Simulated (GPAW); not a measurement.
## Monolayer T-SnS2, strain -2 %: surface electronic structure

Wanted: the bands by layer, the work function or ionisation potential, and valence spectra of monolayer T-SnS2, strain -2 %. Spin–orbit coupling is left out of the bands unless a step names it.

Main program and level: GPAW 26.7.0; DFT, PBEsol, PAW datasets of GPAW, plane waves, scalar-relativistic.

## (1) The starting structure

The cell holds 3 atoms: 2 S and 1 Sn. Cell: a = 3.566 Å, b = 3.566 Å, c = 17.934 Å, α = 90.0°, β = 90.0°, γ = 120.0°. It derives from SnS2. How the cell was made: sheets cut from a layered crystal; 1 sheet; biaxial strain (%): -2. Regions: L1, 1 atom (1 S); L2, 1 atom (1 Sn); L3, 1 atom (1 S). Vacuum lies along c.

Coordinates:

```cif
data_structure
_symmetry_space_group_name_H-M 'P 1'
_symmetry_Int_Tables_number 1
_cell_length_a 3.5662
_cell_length_b 3.5662
_cell_length_c 17.9340
_cell_angle_alpha 90.000
_cell_angle_beta 90.000
_cell_angle_gamma 120.000
_cell_volume 197.53
loop_
_atom_site_label
_atom_site_type_symbol
_atom_site_fract_x
_atom_site_fract_y
_atom_site_fract_z
_atom_site_occupancy
S1 S 0.33333 0.66667 0.58180 1
Sn2 Sn 0.00000 0.00000 0.50000 1
S3 S 0.66667 0.33333 0.41820 1
```

## (2) Relaxing the atoms

Levels and vacuum steps follow bond lengths, so the atoms are relaxed first.

run.py reads:

```python
import json
import numpy as np
from ase import Atoms
from ase.parallel import paropen
from gpaw import GPAW, PW, FermiDirac, Mixer, MixerDif, setup_paths
from ase.constraints import FixAtoms
from ase.optimize import BFGS

setup_paths.insert(0, '.')
atoms = Atoms(['S', 'Sn', 'S'],
              cell=[[3.56622, 0.0, 0.0], [-1.78311, 3.088437, 0.0], [0.0, 0.0, 17.934]],
              scaled_positions=[[0.333333, 0.666667, 0.5818], [0.0, 0.0, 0.5], [0.666667, 0.333333, 0.4182]],
              pbc=(True, True, True))
params = dict(mode=PW(420),
              xc='PBEsol',
              kpts={'size': (6, 6, 1), 'gamma': True},
              occupations=FermiDirac(0.02),
              nbands=-8,
              maxiter=200,
              txt='gs.txt',
              mixer=Mixer(0.05, 8, 80))
atoms.calc = calc = GPAW(**params)
opt = BFGS(atoms, trajectory='relax.traj', logfile='relax.log')
done = opt.run(fmax=0.03, steps=45)
atoms.get_potential_energy()
ef = calc.get_fermi_level()
nk, ns = len(calc.get_ibz_k_points()), calc.get_number_of_spins()
out = dict(free=atoms.get_potential_energy(force_consistent=True), ef=ef, nel=calc.get_number_of_electrons(), cell=atoms.cell[:], frac=atoms.get_scaled_positions(wrap=False),
           eig=[[calc.get_eigenvalues(k, s) for k in range(nk)] for s in range(ns)], forces=atoms.get_forces(apply_constraint=False), done=bool(done))
out['v'] = calc.get_electrostatic_potential().mean(axis=(0, 1))
with paropen('out.json', 'w') as f:
    json.dump(out, f, default=lambda a: a.tolist())
```

The run is started by

```
gpaw-setup -f PBEsol S > setup.log
gpaw-setup -f PBEsol Sn > setup.log
OMP_NUM_THREADS=1 mpirun -n 2 gpaw python run.py > run.log
```

Numbers of over 12 decimals in the logs are rounded to 6 here.

What it wrote:

```text
__  _  _
 | _ |_)|_||  |
 |__||  | ||/\| - 26.7.0

units:  Angstrom and eV
cores:  2
OpenMP: True

Versions:

Paths:
        _gpaw.cpython-312-x86_64-linux-gnu.so

Git-hashes:

OMP_NUM_THREADS: 1

Environment variables:
  GPAW_CPUPY:          False
  GPAW_DEBUG:          False
  GPAW_MPI_BACKEND:    cgpaw
  GPAW_MPI_OPTIONS:    None
  GPAW_NO_C_EXTENSION: False
  GPAW_NO_GPU_MPI:     False
  GPAW_TRACE:          False
  GPAW_USE_GPUS:       False

Input parameters:
  mode=PW(ecut=420.0),
  kpts=MonkhorstPack(size=(6, 6, 1), gamma=True),
  maxiter=200,
  mixer=Pulay(name='pulay', nmaxold=8, beta=0.05, weight=80, sigma=0.015, g_ss=None),
  nbands=-8,
  occupations=Occupations(name='fermi-dirac', width=0.02, fixmagmom=False),
  xc=XC(name='PBEsol')

Diagonalizing LCAO Hamiltonian
Converting LCAO to pw mode

         S

       Sn
            S

Atoms  # Å, Bohr magnetons
|   | symbol |         x |        y |         z |    initial magnetic moments |
|---|--------|-----------|----------|-----------|-----------------------------|
| 0 |      S | -0.000002 | 2.058959 | 10.434001 | ( 0.0000,  0.0000,  0.0000) |
| 1 |     Sn |  0.000000 | 0.000000 |  8.967000 | ( 0.0000,  0.0000,  0.0000) |
| 2 |      S |  1.783112 | 1.029478 |  7.499999 | ( 0.0000,  0.0000,  0.0000) |

Unit cell  # Å
| periodic |         x |        y |         z |   lengths |     angles |
|----------|-----------|----------|-----------|-----------|------------|
|      yes |  3.566220 | 0.000000 |  0.000000 |  3.566220 |  90.000000 |
|      yes | -1.783110 | 3.088437 |  0.000000 |  3.566220 |  90.000000 |
|      yes |  0.000000 | 0.000000 | 17.934000 | 17.934000 | 120.000001 |

Number of symmetries: 2
Symmetry operations  # r_c * U_cc + t_c -> r_c
|   | kind |            matrix            |
|---|------|------------------------------|
| 0 |  E   |  1, 0, 0,  0, 1, 0,  0, 0, 1 |
| 1 |  i   | -1, 0, 0,  0,-1, 0,  0, 0,-1 |

BZ-sampling:
  Number of BZ points: 36
  Number of IBZ points: 20

  Monkhorst-Pack size: [6, 6, 1]
  Monkhorst-Pack shift: [0.083333, 0.083333, 0.0]

K-points  # in reciprocal-cell coordinates
|     |                                coordinates |     weight |
|-----|--------------------------------------------|------------|
|   0 | (  0.00000000,   0.00000000,   0.00000000) | 0.02777778 |
|   1 | (  0.00000000,   0.16666667,   0.00000000) | 0.05555556 |
|   2 | (  0.00000000,   0.33333333,   0.00000000) | 0.05555556 |
|   3 | (  0.00000000,   0.50000000,   0.00000000) | 0.02777778 |
|   4 | (  0.16666667,  -0.33333333,   0.00000000) | 0.05555556 |
|   5 | (  0.16666667,  -0.16666667,   0.00000000) | 0.05555556 |
|   6 | (  0.16666667,   0.00000000,   0.00000000) | 0.05555556 |
|   7 | (  0.16666667,   0.16666667,   0.00000000) | 0.05555556 |
|   8 | (  0.16666667,   0.33333333,   0.00000000) | 0.05555556 |
|   9 | (  0.16666667,   0.50000000,   0.00000000) | 0.05555556 |
| ... |                                            |            |
|  19 | (  0.50000000,   0.50000000,   0.00000000) | 0.02777778 |

Plane wave coefficients: 3900
Cutoff: 420.0 eV

Spin-components: 1 (collinear spins)
Bands:           21
Projectors:      16
Spin-degeneracy: 2
Datatype:        complex128

  Storage: CPU
  Wave functions: 25_596_480 bytes (12_798_240 per core)
  Projectors: 28_034_240 bytes (14_017_120 per core)

Parallelization:
  kpt:    2
  domain: 1
  band:   1

Density:
  Valence electrons: 26.0
  Components: 1
  Grid points: [18 18 90]
  Charge: 0.0  # |e|

Potential:
  Grid points: [18 18 90]

species:
  S:
    name:    Sulfur
    Z:       16.0
    valence: 6
    core:    10
    charge:  0.0  # [|e|]
    compensation charges:
      type: gauss
      rc: 0.24  # [Å]
      lmax: 2
    cutoffs:
      filter: 1.77  # [Å]
      core: 1.66  # [Å]
    projectors
    | kind |    occ | energy [eV] | rcut [Å] |
    |------|--------|-------------|----------|
    |   3s |  2.000 |     -17.192 |    0.974 |
    |   3p |  4.000 |      -6.978 |    0.979 |
    |    s |        |      10.020 |    0.974 |
    |    p |        |      20.234 |    0.979 |
    |    d |        |       0.000 |    0.900 |

    Using partial waves for S as LCAO basis

  Sn:
    name:    Tin
    Z:       50.0
    valence: 14
    core:    36
    charge:  0.0  # [|e|]
    compensation charges:
      type: gauss
      rc: 0.38  # [Å]
      lmax: 2
    cutoffs:
      filter: 2.23  # [Å]
      core: 2.35  # [Å]
    projectors
    | kind |    occ | energy [eV] | rcut [Å] |
    |------|--------|-------------|----------|
    |   5s |  2.000 |     -10.584 |    1.201 |
    |   5p |  2.000 |      -3.711 |    1.270 |
    |   4d | 10.000 |     -25.798 |    1.185 |
    |    s |        |      16.628 |    1.201 |
    |    p |        |      23.501 |    1.270 |
    |    d |        |       1.413 |    1.185 |

    Using partial waves for Sn as LCAO basis

Reference energy: -189616.302005  # eV

eigensolver:
  PPCG
  Converge bands: occupied
  niter=2

density mixing:
  Pulay-Mixer
  Linear mixing parameters: 0.05
  Old densities: 8
  Fourier metric: weight=80, sigma=0.015

occupation numbers:
  Fermi-Dirac:
    width: 0.0200  # eV

poisson solver:
  ecut: 3360.0  # eV

xc functional:
  name: PBEsol with 2 nearest neighbor stencil

Initialization done in: 3.030 s

convergence criteria:
- Maximum [total energy] change in last 3 cyles: 0.0005 eV / valence electron
- Maximum integral of absolute [dens]ity change: 0.0001 electrons / valence electron
- Maximum integral of absolute [eigenst]ate change: 4e-08 eV^2 / valence electron
maximum number of iterations: 200

SCF iterations
|iter     |     time |      energy | eigst |  dens |
|---------|----------|-------------|-------|-------|
|iter:   1|          |  -14.718394 | +0.19 |       |
|iter:   2|          |  -14.650767 | -1.46 | -1.16 |
|iter:   3|          |  -14.341599 | -1.87 | -1.20 |
|iter:   4|          |  -14.309122 | -2.40 | -1.45 |
|iter:   5|          |  -14.292936 | -2.58 | -1.60 |
|iter:   6|          |  -14.302011 | -2.75 | -1.93 |
|iter:   7|          |  -14.289228c| -3.10 | -2.06 |
|iter:   8|          |  -14.289275c| -4.58 | -2.99 |
|iter:   9|          |  -14.289302c| -5.07 | -3.03 |
|iter:  10|          |  -14.289260c| -5.41 | -3.16 |
|iter:  11|          |  -14.289263c| -6.32 | -3.76 |
|iter:  12|          |  -14.289264c| -7.27 | -4.19c|
|iter:  13|          |  -14.289264c| -7.49c| -4.32c|

Converged in 13 steps
SCF loop duration: 19.587 s (1.507 s/step)
Energy contributions relative to reference atoms: (reference = -189616.302005)

Energy contributions:
  Kinetic:          27.005833
[...]
|iter:   4|          |  -14.293791c| -5.94 | -3.17 |
|iter:   5|          |  -14.293529c| -5.33 | -3.32 |
|iter:   6|          |  -14.293515c| -5.94 | -3.46 |
|iter:   7|          |  -14.293509c| -6.57 | -3.71 |
|iter:   8|          |  -14.293508c| -7.08 | -3.99 |
|iter:   9|          |  -14.293508c| -7.88c| -4.74c|

Converged in 9 steps
SCF loop duration: 11.843 s (1.316 s/step)
Energy contributions relative to reference atoms: (reference = -189616.302005)

Energy contributions:
  Kinetic:          26.392078
  Coulomb:         -23.548775
  Zero:              0.034193
  External:          0.000000
  Xc:              -17.171003
  Entropy:          -0.000000
  Spinorbit:         0.000000
  ----------------------------
  Free energy:     -14.293508
  Extrapolated:    -14.293508

dipole moment: (-5.937736, -10.284461, 0.000152)  # |e|*Ang

Fermi level: -1.844
Eigenvalues  # (at kpt = [0.000, 0.000, 0.000])
| band index |      eig [eV] | occ [0-2] |
|------------|---------------|-----------|
[...]
|        ... |               |           |
[...]
Gap: 1.574 eV
Transition (v -> c):
  (s=0, k=5, n=12, [0.17, -0.17, 0.00]) -> (s=0, k=16, n=13, [0.50, 0.00, 0.00])
Direct/indirect transitions are different
Direct gap: 1.887 eV
Transition at: (s=0, k=19, n=12, [0.50, 0.50, 0.00])

Forces  # eV/Ang
|        x |        y |        z |
|----------|----------|----------|
|  0.00001 | -0.00000 |  0.32570 |  # S    0
|  0.00000 |  0.00000 |  0.00000 |  # Sn   1
| -0.00001 |  0.00000 | -0.32570 |  # S    2

Force computation time: 0.101  # s

         S

       Sn
            S

Atoms  # Å, Bohr magnetons
|   | symbol |         x |        y |         z |    initial magnetic moments |
|---|--------|-----------|----------|-----------|-----------------------------|
| 0 |      S | -0.000001 | 2.058958 | 10.462498 | ( 0.0000,  0.0000,  0.0000) |
| 1 |     Sn | -0.000000 | 0.000000 |  8.967000 | ( 0.0000,  0.0000,  0.0000) |
| 2 |      S |  1.783111 | 1.029479 |  7.471502 | ( 0.0000,  0.0000,  0.0000) |

Unit cell  # Å
| periodic |         x |        y |         z |   lengths |     angles |
|----------|-----------|----------|-----------|-----------|------------|
|      yes |  3.566220 | 0.000000 |  0.000000 |  3.566220 |  90.000000 |
|      yes | -1.783110 | 3.088437 |  0.000000 |  3.566220 |  90.000000 |
|      yes |  0.000000 | 0.000000 | 17.934000 | 17.934000 | 120.000001 |

Initialization done in: 0.294 s

convergence criteria:
- Maximum [total energy] change in last 3 cyles: 0.0005 eV / valence electron
- Maximum integral of absolute [dens]ity change: 0.0001 electrons / valence electron
- Maximum integral of absolute [eigenst]ate change: 4e-08 eV^2 / valence electron
maximum number of iterations: 200

SCF iterations
|iter     |     time |      energy | eigst |  dens |
|---------|----------|-------------|-------|-------|
|iter:   1|          |  -14.337104 | -2.55 |       |
|iter:   2|          |  -14.329092 | -4.21 | -2.09 |
|iter:   3|          |  -14.307250 | -2.95 | -2.17 |
|iter:   4|          |  -14.306302 | -4.71 | -2.57 |
|iter:   5|          |  -14.302290c| -4.13 | -2.75 |
|iter:   6|          |  -14.302116c| -4.69 | -2.85 |
|iter:   7|          |  -14.301974c| -5.33 | -3.19 |
|iter:   8|          |  -14.301961c| -6.06 | -3.40 |
|iter:   9|          |  -14.301961c| -7.21 | -4.06c|
|iter:  10|          |  -14.301961c| -7.65c| -4.24c|

Converged in 10 steps
SCF loop duration: 13.531 s (1.353 s/step)
Energy contributions relative to reference atoms: (reference = -189616.302005)

Energy contributions:
  Kinetic:          24.338833
  Coulomb:         -21.914578
  Zero:              0.041593
  External:          0.000000
  Xc:              -16.767808
  Entropy:          -0.000000
  Spinorbit:         0.000000
  ----------------------------
  Free energy:     -14.301961
  Extrapolated:    -14.301961

dipole moment: (-5.938398, -10.285606, 0.000104)  # |e|*Ang

Fermi level: -2.315
Eigenvalues  # (at kpt = [0.000, 0.000, 0.000])
| band index |      eig [eV] | occ [0-2] |
|------------|---------------|-----------|
[...]
|        ... |               |           |
[...]
Gap: 1.502 eV
Transition (v -> c):
  (s=0, k=5, n=12, [0.17, -0.17, 0.00]) -> (s=0, k=3, n=13, [0.00, 0.50, 0.00])
Direct/indirect transitions are different
Direct gap: 1.830 eV
Transition at: (s=0, k=19, n=12, [0.50, 0.50, 0.00])

Forces  # eV/Ang
|        x |        y |        z |
|----------|----------|----------|
|  0.00000 | -0.00000 |  0.04807 |  # S    0
|  0.00000 |  0.00000 |  0.00000 |  # Sn   1
| -0.00000 |  0.00000 | -0.04807 |  # S    2

Force computation time: 0.090  # s

         S

       Sn
            S

Atoms  # Å, Bohr magnetons
|   | symbol |         x |        y |         z |    initial magnetic moments |
|---|--------|-----------|----------|-----------|-----------------------------|
| 0 |      S | -0.000001 | 2.058958 | 10.466418 | ( 0.0000,  0.0000,  0.0000) |
| 1 |     Sn | -0.000000 | 0.000000 |  8.967000 | ( 0.0000,  0.0000,  0.0000) |
| 2 |      S |  1.783111 | 1.029479 |  7.467582 | ( 0.0000,  0.0000,  0.0000) |

Unit cell  # Å
| periodic |         x |        y |         z |   lengths |     angles |
|----------|-----------|----------|-----------|-----------|------------|
|      yes |  3.566220 | 0.000000 |  0.000000 |  3.566220 |  90.000000 |
|      yes | -1.783110 | 3.088437 |  0.000000 |  3.566220 |  90.000000 |
|      yes |  0.000000 | 0.000000 | 17.934000 | 17.934000 | 120.000001 |

Initialization done in: 0.278 s

convergence criteria:
- Maximum [total energy] change in last 3 cyles: 0.0005 eV / valence electron
- Maximum integral of absolute [dens]ity change: 0.0001 electrons / valence electron
- Maximum integral of absolute [eigenst]ate change: 4e-08 eV^2 / valence electron
maximum number of iterations: 200

SCF iterations
|iter     |     time |      energy | eigst |  dens |
|---------|----------|-------------|-------|-------|
|iter:   1|          |  -14.303205c| -4.10 |       |
|iter:   2|          |  -14.302965c| -5.76 | -2.86 |
|iter:   3|          |  -14.302318c| -4.47 | -2.94 |
|iter:   4|          |  -14.302288c| -6.24 | -3.34 |
|iter:   5|          |  -14.302169c| -5.67 | -3.51 |
|iter:   6|          |  -14.302161c| -6.34 | -3.62 |
|iter:   7|          |  -14.302160c| -7.07 | -3.93 |
|iter:   8|          |  -14.302159c| -7.44c| -4.16c|

Converged in 8 steps
SCF loop duration: 10.644 s (1.330 s/step)
Energy contributions relative to reference atoms: (reference = -189616.302005)

Energy contributions:
  Kinetic:          24.004629
  Coulomb:         -21.649235
  Zero:              0.042817
  External:          0.000000
  Xc:              -16.700369
  Entropy:          -0.000000
  Spinorbit:         0.000000
  ----------------------------
  Free energy:     -14.302159
  Extrapolated:    -14.302159

dipole moment: (-5.938529, -10.285834, 0.000195)  # |e|*Ang

Fermi level: -2.315
Eigenvalues  # (at kpt = [0.000, 0.000, 0.000])
| band index |      eig [eV] | occ [0-2] |
|------------|---------------|-----------|
[...]
|        ... |               |           |
[...]
|         13 |        -0.068 |     0.000 |
|         14 |         1.145 |     0.000 |
|         15 |         2.788 |     0.000 |
|         16 |         2.788 |     0.000 |
|         17 |         3.443 |     0.000 |
|         18 |         3.595 |     0.000 |
|         19 |         4.484 |     0.000 |
|         20 |         5.767 |     0.000 |

Gap: 1.489 eV
Transition (v -> c):
  (s=0, k=5, n=12, [0.17, -0.17, 0.00]) -> (s=0, k=3, n=13, [0.00, 0.50, 0.00])
Direct/indirect transitions are different
Direct gap: 1.820 eV
Transition at: (s=0, k=19, n=12, [0.50, 0.50, 0.00])

Forces  # eV/Ang
|        x |        y |        z |
|----------|----------|----------|
|  0.00000 | -0.00000 |  0.00112 |  # S    0
|  0.00000 |  0.00000 |  0.00000 |  # Sn   1
| -0.00000 |  0.00000 | -0.00112 |  # S    2

Force computation time: 0.109  # s
```

Elapsed: 62 s, on 2 MPI ranks of Intel Xeon at 2.80GHz (Skylake/Cascade Lake), shared host.

The steps of the relaxation:

| step | energy less that of the first step (eV) | largest force (eV/Å) |
| --- | --- | --- |
| 1 | 0.0000 | 0.4100 |
| 2 | -0.0042 | 0.3257 |
| 3 | -0.0127 | 0.0481 |
| 4 | -0.0129 | 0.0011 |

The atoms that moved most (Å):

```
atom     dx     dy      dz  length
  S1  0.000  0.000   0.032   0.032
  S3  0.000  0.000  -0.032   0.032
```

The relaxed structure:

```xyz
3
Lattice="3.5662 0.0000 0.0000 -1.7831 3.0884 0.0000 0.0000 0.0000 17.9340" Properties=species:S:1:pos:R:3
S     0.0000    2.0590   10.4664
Sn    0.0000    0.0000    8.9670
S     1.7831    1.0295    7.4676
```

A gap read on the k-mesh alone can miss the band edges.

Numbers from this step:

```
free energy                                                         : -14.30 eV
Fermi energy                                                        : -2.315 eV
gap on the k-mesh                                                   : 1.489 eV
ionisation potential, upper face                                    : 6.578 eV
upper vacuum level less the lowest empty level (Kohn–Sham affinity) : 5.090 eV
ionisation potential, lower face                                    : 6.578 eV
```

The relaxation ends 4.3 meV an atom lower, with a reported largest force of 0.0011 eV/Å.

(Continued in part 2 of 3.)

[Logs are printed without paths, hosts, clocks, repeated set-up lines and the standing remarks that a program may print on its own settings, such as how far it seeks lower states.]

[Hosts, paths, dates, database ids (printed as entryN), source tags and the programs' standing remarks are cut or masked in the printed files.]

[Maps of the electrostatic potential energy from the unnamed code leave out the sawtooth potential of an applied field or a dipole correction, so their vacuum need not be flat; work functions include it.]
